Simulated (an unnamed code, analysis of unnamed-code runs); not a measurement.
# An added electron started on Mn in MnSO4 (Cmcm)

Aim: the energy barrier that a trapped electron meets when it moves from one Mn atom to another one nearby in MnSO4 (Cmcm). The model is a cell of 48 host atoms.

Program: the unnamed code. Level of theory: plane-wave PAW DFT, PBEsol+U; relaxation of all atoms of a supercell at fixed charge in a uniform background. Results are calculated unless marked as measured.

## 1. The structure

The cell holds 48 atoms: 8 Mn, 8 S and 32 O. Cell: a = 10.614 Å, b = 8.640 Å, c = 9.683 Å, α = 70.5°, β = 50.1°, γ = 59.3°. It derives from MnSO4 (space group Cmcm). Nearest the centre at fractional (0.250, 0.750, 0.500): O38 at 1.40 Å, O45 at 1.40 Å, S10 at 2.31 Å, S13 at 2.31 Å, Mn4 at 2.42 Å, Mn2 at 2.42 Å, O26 at 2.42 Å, O29 at 2.42 Å.

Hubbard terms: Mn d 5.0 eV. They were chosen, not fitted, to curb self-interaction in the shells named, the trial site's among them. The two sites are Mn4 and Mn2. The cell's shortest repeat is 8.6 Å. The host's moments were started antiferromagnetic in the unit cell, high spin; both sites carry the same spin direction.

## 2. The cell without the carrier

The neutral cell is relaxed first, from small random displacements, so that bond lengths and moments with the carrier can be set beside those of a relaxed cell without it.

Contents of neutral.relax/input.yaml:

```yaml
crystal:
  lattice:
    - [0.0, 8.11653691, 6.83903894]
    - [5.28003185, -1.9e-07, 6.83903916]
    - [5.28003185, 8.11653709, -2.2e-07]
  atoms:
    - { symbol: Mn, position: [0.0, 0.0, 0.0], spin: 5.0 }
    - { symbol: Mn, position: [0.0, 0.0, 0.5], spin: 5.0 }
    - { symbol: Mn, position: [0.5, 0.5, 0.0], spin: 5.0 }
    - { symbol: Mn, position: [0.5, 0.5, 0.5], spin: 5.0 }
    - { symbol: Mn, position: [0.25, 0.25, 0.25], spin: -5.0 }
    - { symbol: Mn, position: [0.25, 0.25, 0.75], spin: -5.0 }
    - { symbol: Mn, position: [0.75, 0.75, 0.25], spin: -5.0 }
    - { symbol: Mn, position: [0.75, 0.75, 0.75], spin: -5.0 }
    - { symbol: S, position: [0.051139, 0.698861, 0.301139] }
    - { symbol: S, position: [0.051139, 0.698861, 0.801139] }
    - { symbol: S, position: [0.551139, 0.198861, 0.301139] }
    - { symbol: S, position: [0.551139, 0.198861, 0.801139] }
    - { symbol: S, position: [0.448861, 0.801139, 0.198861] }
    - { symbol: S, position: [0.448861, 0.801139, 0.698861] }
    - { symbol: S, position: [0.948861, 0.301139, 0.198861] }
    - { symbol: S, position: [0.948861, 0.301139, 0.698861] }
    - { symbol: O, position: [0.010149, 0.239851, 0.028623] }
    - { symbol: O, position: [0.010149, 0.239851, 0.528623] }
    - { symbol: O, position: [0.510149, 0.739851, 0.028623] }
    - { symbol: O, position: [0.510149, 0.739851, 0.528623] }
    - { symbol: O, position: [0.489851, 0.260149, 0.471377] }
    - { symbol: O, position: [0.489851, 0.260149, 0.971377] }
    - { symbol: O, position: [0.989851, 0.760149, 0.471377] }
    - { symbol: O, position: [0.989851, 0.760149, 0.971377] }
    - { symbol: O, position: [0.221377, 0.528623, 0.239851] }
    - { symbol: O, position: [0.221377, 0.528623, 0.739851] }
    - { symbol: O, position: [0.721377, 0.028623, 0.239851] }
    - { symbol: O, position: [0.721377, 0.028623, 0.739851] }
    - { symbol: O, position: [0.278623, 0.971377, 0.260149] }
    - { symbol: O, position: [0.278623, 0.971377, 0.760149] }
    - { symbol: O, position: [0.778623, 0.471377, 0.260149] }
    - { symbol: O, position: [0.778623, 0.471377, 0.760149] }
    - { symbol: O, position: [0.088201, 0.341745, 0.158255] }
    - { symbol: O, position: [0.088201, 0.341745, 0.658255] }
    - { symbol: O, position: [0.588201, 0.841745, 0.158255] }
    - { symbol: O, position: [0.588201, 0.841745, 0.658255] }
    - { symbol: O, position: [0.091745, 0.838201, 0.161799] }
    - { symbol: O, position: [0.091745, 0.838201, 0.661799] }
    - { symbol: O, position: [0.591745, 0.338201, 0.161799] }
    - { symbol: O, position: [0.591745, 0.338201, 0.661799] }
    - { symbol: O, position: [0.411799, 0.158255, 0.341745] }
    - { symbol: O, position: [0.411799, 0.158255, 0.841745] }
    - { symbol: O, position: [0.911799, 0.658255, 0.341745] }
    - { symbol: O, position: [0.911799, 0.658255, 0.841745] }
    - { symbol: O, position: [0.408255, 0.661799, 0.338201] }
    - { symbol: O, position: [0.408255, 0.661799, 0.838201] }
    - { symbol: O, position: [0.908255, 0.161799, 0.338201] }
    - { symbol: O, position: [0.908255, 0.161799, 0.838201] }
basis:
  ecutwfc: 420
  xc_grid: 2
hamiltonian:
  xc: pbesol
  hubbard: { sites: [{ species: Mn, l: d, u_eff: 5.0 }] }
kpoints:
  mp_grid: { grid: [1, 1, 1] }
magnetization:
  spin_polarized: true
  initial_magnetization: 0
  spin_locking: { lock_magnetization: hard }
scf:
  occupations: { method: fermi_dirac, width: 0.01 }
  max_iter: 120
  lower_state_search: "off"
output:
  forces: true
relax:
  f_tol: 0.02
  max_steps: 70
  random_displacement: { amplitude: 0.04, seed: 7722 }
checkpoint:
  write: "../neutral.relax.run"
  compress: false
  write_wavefunctions: true
  write_every: 100000
```

The run is started by

```
dft run input.yaml --threads 4 --pin off --max-ram 9420MiB --backend cpu --events-out ev --progress --plain --runs-dir out
```

Numbers of over 12 decimals in the logs are rounded to 6 here.

The log of the run:

```text
[... repeated set-up lines and file paths are left out, and long positions are rounded to six places ...]
Mn: projections on atomic orbitals take those of the free atom [Ne] 3s2 3p6 3d5 4s2, of charge +0.00 (hamiltonian.pseudopotentials.projection_atoms); the dataset's partial waves leave at most 9.0e-7 of an orbital's norm unspanned inside its sphere
S: projections on atomic orbitals take those of the free atom [Ne] 3s2 3p4, of charge +0.00 (hamiltonian.pseudopotentials.projection_atoms); the dataset's partial waves leave at most 1.6e-7 of an orbital's norm unspanned inside its sphere
O: projections on atomic orbitals take those of the free atom [He] 2s2 2p4, of charge +0.00 (hamiltonian.pseudopotentials.projection_atoms); the dataset's partial waves leave at most 1.9e-8 of an orbital's norm unspanned inside its sphere
Engine: dft, aarch64-unknown-linux-gnu
Pseudopotentials: kind: paw
Pseudopotential: Mn, paw, valence charge 15, recommended cutoff 420 eV (normal), Mn.paw
Pseudopotential: S, paw, valence charge 6, recommended cutoff 420 eV (normal), S.paw
Pseudopotential: O, paw, valence charge 6, recommended cutoff 420 eV (normal), O.paw
Functional definition: PBEsol
  exchange = pbesol_x
  correlation = pbesol_c
Crystal: 48 atoms, lattice volume = 586.182 Å³
Basis set: ecut = 420 eV, 11425 PW (Γ), exchange–correlation on 144×120×144 points (8 copies of the dense FFT grid, shifted against one another)
Bands: 228, of which v1, the nominal top of the filled ones, is band 180 counted from 1 (179 counted from 0)
Symmetry: 1 space group operations
k-points: 1
[...]
atom  23  O      0.00101100     0.00148353     0.00019230
  [... 2 atoms left out ...]
  atom  26  O     -0.00036392     0.00060762    -0.00043564
  [... 2 atoms left out ...]
  atom  29  O      0.00158545    -0.00085360     0.00012170
  [... 8 atoms left out ...]
  atom  38  O     -0.00032687     0.00141849     0.00043249
  [... 6 atoms left out ...]
  atom  45  O      0.00051798    -0.00046516    -0.00093515
[...]
max |Σ_I F_I| component: 2.66e-5 eV/Å
--- Band table (eV) ---
  k-point 0 ↑: bands = ["-74.4559", "-74.4549", "-74.4548", "-74.4542", [... 220 left out ...] "14.0796", "14.2309", "14.2311", "14.2960"]
  k-point 0 ↓: bands = ["-74.4556", "-74.4551", "-74.4549", "-74.4549", [... 220 left out ...] "14.0796", "14.2310", "14.2311", "14.2960"]
Occupation matrices written to <dir>
--- Relaxed structure (4 steps of the walk, 4 accepted, 0 SCFs on fresh bases) ---
  F+E_penalty+E_count = -55959.40435720 eV   max|allowed force component| = 5.353e-3 eV/Å
  atoms:
    - { symbol: Mn, position: [-0.000804, 0.000912, 0.000393] }
    - { symbol: Mn, position: [-0.000826, 0.000916, 0.500362] }
    [... 1 atom left out ...]
    - { symbol: Mn, position: [0.499247, 0.500911, 0.500373] }
[...]
- { symbol: S, position: [0.050740, 0.699356, 0.801869] }
[...]
- { symbol: S, position: [0.447721, 0.802443, 0.198772] }
[...]
- { symbol: O, position: [0.508785, 0.741318, 0.528666] }
[...]
- { symbol: O, position: [0.989419, 0.760625, 0.472011] }
[...]
- { symbol: O, position: [0.220881, 0.529281, 0.740690] }
    [... 2 atoms left out ...]
    - { symbol: O, position: [0.277612, 0.972538, 0.260030] }
    [... 8 atoms left out ...]
    - { symbol: O, position: [0.091626, 0.838582, 0.662633] }
    [... 6 atoms left out ...]
    - { symbol: O, position: [0.406884, 0.663177, 0.337964] }
    [... 3 atoms left out ...]
[key lines of the parts left out:]
SCF converged after 7 iterations
Magnetization: 0.0000 μB (180.0000 up, 180.0000 down)
Free energy (F): -55959.404357 eV
Fermi energy:    7.518562 (↑ 7.518615, ↓ 7.518509) eV
```

It took 33 s on 4 threads of Arm Neoverse V1, shared host; peak memory 1.2 GiB; 2.1 min of CPU time.

The largest displacement from an ideal site is 0.011 Å.

## 3. The electron on the first site

The nearest neighbour or neighbours of the site start displaced and the site's starting moment is changed by the carrier's spin, since a carrier doesn't trap itself in the undistorted lattice.

Contents of A.relax/input.yaml:

```yaml
crystal:
  lattice:
    - [0.0, 8.11653691, 6.83903894]
    - [5.28003185, -1.9e-07, 6.83903916]
    - [5.28003185, 8.11653709, -2.2e-07]
  atoms:
    - { symbol: Mn, position: [-0.000804, 0.000912, 0.000393], spin: 5.0 }
    - { symbol: Mn, position: [-0.000826, 0.000916, 0.500362], spin: 5.0 }
    - { symbol: Mn, position: [0.49919, 0.500922, 0.000375], spin: 5.0 }
    - { symbol: Mn, position: [0.499247, 0.500911, 0.500373], spin: 4.0 }
    - { symbol: Mn, position: [0.249281, 0.250852, 0.250462], spin: -5.0 }
    - { symbol: Mn, position: [0.249214, 0.250939, 0.750401], spin: -5.0 }
    - { symbol: Mn, position: [0.749223, 0.750926, 0.250356], spin: -5.0 }
    - { symbol: Mn, position: [0.749132, 0.750956, 0.75041], spin: -5.0 }
    - { symbol: S, position: [0.050758, 0.699282, 0.301903] }
    - { symbol: S, position: [0.05074, 0.699356, 0.801869] }
    - { symbol: S, position: [0.550819, 0.199382, 0.301925] }
    - { symbol: S, position: [0.550795, 0.199378, 0.801917] }
    - { symbol: S, position: [0.447721, 0.802443, 0.198772] }
    - { symbol: S, position: [0.447669, 0.802438, 0.698773] }
    - { symbol: S, position: [0.947727, 0.302373, 0.198859] }
    - { symbol: S, position: [0.947678, 0.302392, 0.698856] }
    - { symbol: O, position: [0.008938, 0.241224, 0.028721] }
    - { symbol: O, position: [0.008919, 0.241172, 0.528735] }
    - { symbol: O, position: [0.508836, 0.741291, 0.028683] }
    - { symbol: O, position: [0.509194, 0.754215, 0.530352] }
    - { symbol: O, position: [0.489177, 0.247761, 0.470332] }
    - { symbol: O, position: [0.489552, 0.260645, 0.972014] }
    - { symbol: O, position: [0.989419, 0.760625, 0.472011] }
    - { symbol: O, position: [0.989508, 0.760588, 0.971981] }
    - { symbol: O, position: [0.220882, 0.529201, 0.240832] }
    - { symbol: O, position: [0.205889, 0.530967, 0.753588] }
    - { symbol: O, position: [0.720927, 0.029271, 0.240794] }
    - { symbol: O, position: [0.720858, 0.029235, 0.740821] }
    - { symbol: O, position: [0.277612, 0.972538, 0.26003] }
    - { symbol: O, position: [0.277572, 0.972556, 0.76003] }
    - { symbol: O, position: [0.792642, 0.470827, 0.247141] }
    - { symbol: O, position: [0.777599, 0.472514, 0.759996] }
    - { symbol: O, position: [0.086978, 0.343165, 0.158034] }
    - { symbol: O, position: [0.086929, 0.343256, 0.657959] }
    - { symbol: O, position: [0.58701, 0.843322, 0.15778] }
    - { symbol: O, position: [0.586959, 0.843281, 0.657812] }
    - { symbol: O, position: [0.091723, 0.838438, 0.162597] }
    - { symbol: O, position: [0.091626, 0.838582, 0.662633] }
    - { symbol: O, position: [0.591725, 0.338568, 0.162648] }
    - { symbol: O, position: [0.597044, 0.329339, 0.671786] }
    - { symbol: O, position: [0.411624, 0.158397, 0.34286] }
    - { symbol: O, position: [0.411572, 0.158488, 0.842789] }
    - { symbol: O, position: [0.911629, 0.658264, 0.342723] }
    - { symbol: O, position: [0.911581, 0.658362, 0.842738] }
    - { symbol: O, position: [0.40165, 0.672358, 0.328782] }
    - { symbol: O, position: [0.406814, 0.663159, 0.837952] }
    - { symbol: O, position: [0.906769, 0.163113, 0.338036] }
    - { symbol: O, position: [0.906726, 0.163189, 0.838102] }
total_charge: -1
basis:
  ecutwfc: 420
  xc_grid: 2
hamiltonian:
  xc: pbesol
  hubbard: { sites: [{ species: Mn, l: d, u_eff: 5.0 }] }
kpoints:
  mp_grid: { grid: [1, 1, 1] }
magnetization:
  spin_polarized: true
  initial_magnetization: -1
  spin_locking: { lock_magnetization: hard }
scf:
  occupations: { method: fermi_dirac, width: 0.01 }
  max_iter: 120
  lower_state_search: "off"
output:
  forces: true
relax:
  f_tol: 0.015
  max_steps: 70
  escape_saddle: false
checkpoint:
  write: "../A.relax.run"
  compress: false
  write_wavefunctions: true
  write_every: 100000
```

The log of the run:

```text
[...]
Crystal: 48 atoms, lattice volume = 586.182 Å³
Basis set: ecut = 420 eV, 11425 PW (Γ), exchange–correlation on 144×120×144 points (8 copies of the dense FFT grid, shifted against one another)
Bands: 229, of which v1, the nominal top of the filled ones, is band 181 counted from 1 (180 counted from 0)
[... 1 set-up line as in the run before ...]
[...]
k-points: 1
[...]
Starting moments: Σ|m| = 39 μB on 8 of 48 sites
[...]
SCF iter   1: F=—  HF=-56007.846206 eV  |F-HF|=—  |Δ(HF+E_count)|=         —  Δρ=1.67e-1 (↑1.21e-1 ↓1.67e-1)  dr2=5.43e2  dr2_m=2.00e1  M=-1.000 μB ∫|m|=29.485 μB  β_m=0.30  ethr=3.10e-3  ⟨swp⟩=5.0  Hψ=1765  notcnv=0  defer=49
[...]
spin=Collinear: Resta preconditioning applied to the charge; magnetization (m = ρ↑ − ρ↓) channel mixes plain (no charge-response kernel on spin).
SCF iter   2: F=—  HF=-55960.445792 eV  |F-HF|=—  |Δ(HF+E_count)|=    4.74e1  Δρ=8.95e-2 (↑8.95e-2 ↓6.43e-2)  dr2=1.59e2  dr2_m=3.72e0  M=-1.000 μB ∫|m|=34.171 μB  β_m=0.29  ethr=3.10e-3  ⟨swp⟩=7.5  Hψ=1557  notcnv=0  defer=74
[...]
SCF iter  26: F=-55948.240064 eV  HF=-55948.240063 eV  |F-HF|=6.13e-7  |Δ(HF+E_count)|=   3.53e-6  Δρ=2.10e-5 (↑9.55e-6 ↓2.10e-5)  dr2=2.17e-6  dr2_m=4.85e-7  M=-1.000 μB ∫|m|=38.398 μB  ethr=4.90e-10  ⟨swp⟩=6.0  Hψ=1541  notcnv=0
SCF 1 converged in 26 iterations: F = -55948.240064 eV  dr2 = 2.17e-6
[...]
relax step   1: F+E_penalty+E_count = -55948.24006384 eV  Δ(F+E_penalty+E_count) = +0.000e0 eV  max|allowed force component| = 4.254e0 eV/Å  Δτ_max = 0.0000 Å  (26 SCF iters, dr2 threshold 5.63e-6 eV, accepted)
[...]
relax step   2: F+E_penalty+E_count = -55948.82674973 eV  Δ(F+E_penalty+E_count) = -5.867e-1 eV  max|allowed force component| = 2.137e0 eV/Å  Δτ_max = 0.0461 Å  (5 SCF iters, dr2 threshold 1.00e-4 eV, accepted)
relax step   3: F+E_penalty+E_count = -55949.64239204 eV  Δ(F+E_penalty+E_count) = -8.156e-1 eV  max|allowed force component| = 2.685e-1 eV/Å  Δτ_max = 0.1234 Å  (13 SCF iters, dr2 threshold 1.00e-4 eV, accepted)
relax step   4: F+E_penalty+E_count = -55949.34748463 eV  Δ(F+E_penalty+E_count) = +2.949e-1 eV  max|allowed force component| = 1.645e0 eV/Å  Δτ_max = 0.1275 Å  (7 SCF iters, dr2 threshold 4.50e-6 eV, rejected (line search))
relax step   5: F+E_penalty+E_count = -55949.68745894 eV  Δ(F+E_penalty+E_count) = -4.507e-2 eV  max|allowed force component| = 1.539e-1 eV/Å  Δτ_max = 0.0398 Å  (10 SCF iters, accepted)
relax step   6: F+E_penalty+E_count = -55949.69233588 eV  Δ(F+E_penalty+E_count) = -4.877e-3 eV  max|allowed force component| = 7.340e-2 eV/Å  Δτ_max = 0.0152 Å  (6 SCF iters, dr2 threshold 1.48e-6 eV, accepted)
relax step   7: F+E_penalty+E_count = -55949.69315425 eV  Δ(F+E_penalty+E_count) = -8.184e-4 eV  max|allowed force component| = 2.194e-2 eV/Å  Δτ_max = 0.0032 Å  (5 SCF iters, dr2 threshold 1.22e-6 eV, accepted)
relax step   8: F+E_penalty+E_count = -55949.69329533 eV  Δ(F+E_penalty+E_count) = -1.411e-4 eV  max|allowed force component| = 2.422e-2 eV/Å  Δτ_max = 0.0044 Å  (5 SCF iters, accepted)
SCF iter   1: F=—  HF=-55949.694364 eV  |F-HF|=—  |Δ(HF+E_count)|=         —  Δρ=1.13e-4 (↑1.13e-4 ↓9.09e-5)  dr2=1.09e-4  dr2_m=5.95e-6  M=-1.000 μB ∫|m|=39.719 μB  β_m=0.30  ethr=1.72e-7  ⟨swp⟩=5.0  Hψ=1070  notcnv=0  defer=84
[...]
SCF iter   5: F=-55949.693391 eV  HF=-55949.693391 eV  |F-HF|=4.51e-9  |Δ(HF+E_count)|=   6.72e-8  Δρ=1.57e-6 (↑1.57e-6 ↓1.28e-6)  dr2=3.36e-8  dr2_m=1.04e-9  M=-1.000 μB ∫|m|=39.719 μB  ethr=2.77e-11  ⟨swp⟩=4.0  Hψ=1271  notcnv=0
SCF 9 converged in 5 iterations: F = -55949.693391 eV  dr2 = 3.36e-8
relax step   9: F+E_penalty+E_count = -55949.69339086 eV  Δ(F+E_penalty+E_count) = -9.553e-5 eV  max|allowed force component| = 6.049e-3 eV/Å  Δτ_max = 0.0012 Å  (5 SCF iters, accepted)
NSCF: frozen V_eff on 1 k-points
[...]
SCF converged after 5 iterations
Magnetization: -1.0000 μB (180.0000 up, 181.0000 down)
Absolute magnetization: 39.7273 μB (∫|ρ↑−ρ↓|, with the PAW one-centre terms)
[...]
Per-site moments (μB) at R_I (Å): [(4.226457, 0.877820), (4.226845, 0.877971), (4.226840, 0.877968), [... 45 left out ...]
Free energy (F): -55949.693391 eV
[...]
Internal energy: -55949.693391 eV  (E = F + TS)
E sigma→0 (E₀):  -55949.693391 eV
Fermi energy:    9.700443 (↑ 7.533398, ↓ 10.237215) eV
[...]
--- Forces (eV/Å), atoms counted from 1 ---
  atom   1  Mn     0.00164788     0.00007227    -0.00004571
  atom   2  Mn    -0.00111876     0.00003468     0.00012610
  [... 1 atom left out ...]
  atom   4  Mn     0.00186388     0.00002029     0.00001860
  [... 5 atoms left out ...]
  atom  10  S     -0.00275781    -0.00554146     0.00114946
  [... 2 atoms left out ...]
  atom  13  S      0.00088511    -0.00230924     0.00267008
  [... 6 atoms left out ...]
  atom  20  O     -0.00116510    -0.00150941    -0.00037634
  [... 2 atoms left out ...]
  atom  23  O      0.00079535     0.00136886    -0.00128074
  [... 2 atoms left out ...]
  atom  26  O     -0.00100092     0.00153501     0.00036246
  [... 2 atoms left out ...]
  atom  29  O     -0.00027390     0.00070403     0.00037057
  [... 8 atoms left out ...]
  atom  38  O      0.00163544     0.00099631     0.00087924
  [... 6 atoms left out ...]
  atom  45  O      0.00003881     0.00151884    -0.00399623
  [... 3 atoms left out ...]
  max |Σ_I F_I| component: 1.49e-5 eV/Å
--- Band table (eV) ---
[...]
Occupation matrices written to <dir>
--- Relaxed structure (9 steps of the walk, 8 accepted, 0 SCFs on fresh bases) ---
  F+E_penalty+E_count = -55949.69339086 eV   max|allowed force component| = 6.049e-3 eV/Å
  atoms:
    - { symbol: Mn, position: [-0.000711, 0.000831, 0.000308] }
    - { symbol: Mn, position: [-0.000792, 0.000910, 0.500392] }
    [... 1 atom left out ...]
    - { symbol: Mn, position: [0.499292, 0.500828, 0.500303] }
    [... 5 atoms left out ...]
    - { symbol: S, position: [0.052314, 0.698616, 0.802608] }
    [... 2 atoms left out ...]
    - { symbol: S, position: [0.446152, 0.803149, 0.198092] }
    [... 6 atoms left out ...]
    - { symbol: O, position: [0.507503, 0.740915, 0.527877] }
    [... 2 atoms left out ...]
    - { symbol: O, position: [0.990913, 0.760922, 0.472812] }
    [... 2 atoms left out ...]
    - { symbol: O, position: [0.223424, 0.528399, 0.740389] }
    [... 2 atoms left out ...]
    - { symbol: O, position: [0.275010, 0.973343, 0.260371] }
    [... 8 atoms left out ...]
    - { symbol: O, position: [0.092222, 0.838185, 0.662949] }
    [... 6 atoms left out ...]
    - { symbol: O, position: [0.406356, 0.663541, 0.337701] }
    [... 3 atoms left out ...]
```

Elapsed: 84 s, on 4 threads; peak memory 1.2 GiB.

Step by step:

| step | energy less that of the first step (eV) | largest force component (eV/Å) |
| --- | --- | --- |
| 1 | 0.0000 | 4.2541 |
| 2 | -0.5867 | 2.1367 |
| 3 | -1.4023 | 0.2685 |
| 4 | -1.1074 | 1.6446 |
| 5 | -1.4474 | 0.1539 |
| 6 | -1.4523 | 0.0734 |
| 7 | -1.4531 | 0.0219 |
| 8 | -1.4532 | 0.0242 |
| 9 | -1.4533 | 0.0060 |

Relaxation step 4 was tried and not accepted.

The atoms that moved most (Å):

| atom | dx | dy | dz | length |
| --- | --- | --- | --- | --- |
| O31 | 0.083 | -0.036 | -0.103 | 0.137 |
| O26 | -0.083 | 0.035 | 0.102 | 0.137 |
| O20 | -0.083 | -0.034 | -0.103 | 0.136 |
| O21 | 0.082 | 0.035 | 0.102 | 0.135 |
| O40 | 0.001 | -0.111 | 0.027 | 0.114 |
| O45 | 0.001 | 0.111 | -0.028 | 0.114 |
| O33 | 0.001 | -0.024 | 0.001 | 0.024 |
| O42 | 0.000 | 0.024 | -0.002 | 0.024 |

The moves above count from the input, in which the site's nearest neighbours were already displaced; the distances below compare with the cell without the carrier.

Distances from Mn4 without and with the electron:

```csv
atom,without (Å),with (Å)
O45,2.12,2.13
O40,2.12,2.13
O31,2.24,2.23
O21,2.24,2.23
O26,2.24,2.23
O20,2.24,2.23
```

The largest changes of the moments are -0.04 μB on Mn6, -0.04 μB on Mn7 and -0.04 μB on Mn5. Most of the spin lies outside the atoms' spheres, and the chosen site holds little of it.

## 4. Results

| Item | Value |
| --- | --- |
| size of the moment change on that site | 0.00 μB |

The spheres hold only 0.4 μB of the electron's spin, none of it mainly on Mn4. It may sit between the atoms or be spread. No hop was computed. The search for lower electronic states was switched off. The magnetic order was assumed and need not be the ground state. Limits: sampling at the zone centre alone can move energies of charged and open-shell states by tenths of an eV or more in cells of this size; the images are only 8.6 Å apart; gap and trapping depend on the U chosen (Mn d 5.0 eV).

[Logs are printed without paths, hosts, clocks, repeated set-up lines and the standing remarks that a program may print on its own settings, such as how far it seeks lower states.]

[Hosts, paths, dates, database ids (printed as entryN), source tags and the programs' standing remarks are cut or masked in the printed files.]
